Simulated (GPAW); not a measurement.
Records of electronic-structure calculations.

## STM contrast on a 7-layer slab of Y(0001)

The cell holds 7 atoms: 7 Y. Its edges and angles: a = 3.650 Å, b = 3.650 Å, c = 35.202 Å, α = 90.0°, β = 90.0°, γ = 60.0°. Vacuum lies along c.

```
method                              : GPAW, PAW setups; slab in vacuum (and 1 further level or step)
program                             : GPAW 26.7.0
settings of one run                 : mode pw, cutoff 400 eV, PBE, k mesh (10, 10), fermi-dirac smearing, smearing width 0.1 eV, nbands 160, dipole on, probe 6.8 Å, height 3.5 Å, STM (-1, 1) V
cost                                : 3 runs, 60 min in all on 1 thread of Arm Neoverse V1, shared host (the runs of this entry)
notes                               : The images are of Tersoff-Hamann type: an s-wave tip, no tip-sample forces, heights closer than in a microscope. The in-plane lattice was kept as typed, which isn’t the functional’s own and leaves some strain; spin-orbit coupling and temperature are left out.
work function, upper and lower face : 3.358 and 3.374 eV
dipole along the normal             : 0.00108 e Å
corrugation at -1 V                 : 0.121 Å
corrugation at 1 V                  : 0.133 Å
```

The tip height varies by 0.12 to 0.13 Å over the cell, much the same at every bias tried. Negative sample bias images filled states, positive bias empty ones. The measured value for polycrystalline Y, which weights the faces of low work function, is 3.1 eV (as compiled in "Anisotropic work function of elemental crystals", 2019, arxiv:1902.07811); the relaxed upper face lies 0.26 eV over it with PBE. Measured work functions scatter by a tenth of an eV or more between methods.

[Logs are printed without paths, hosts, clocks, repeated set-up lines and the standing remarks that a program may print on its own settings, such as how far it seeks lower states.]

[Hosts, paths, dates, database ids (printed as entryN), source tags and the programs' standing remarks are cut or masked in the printed files.]
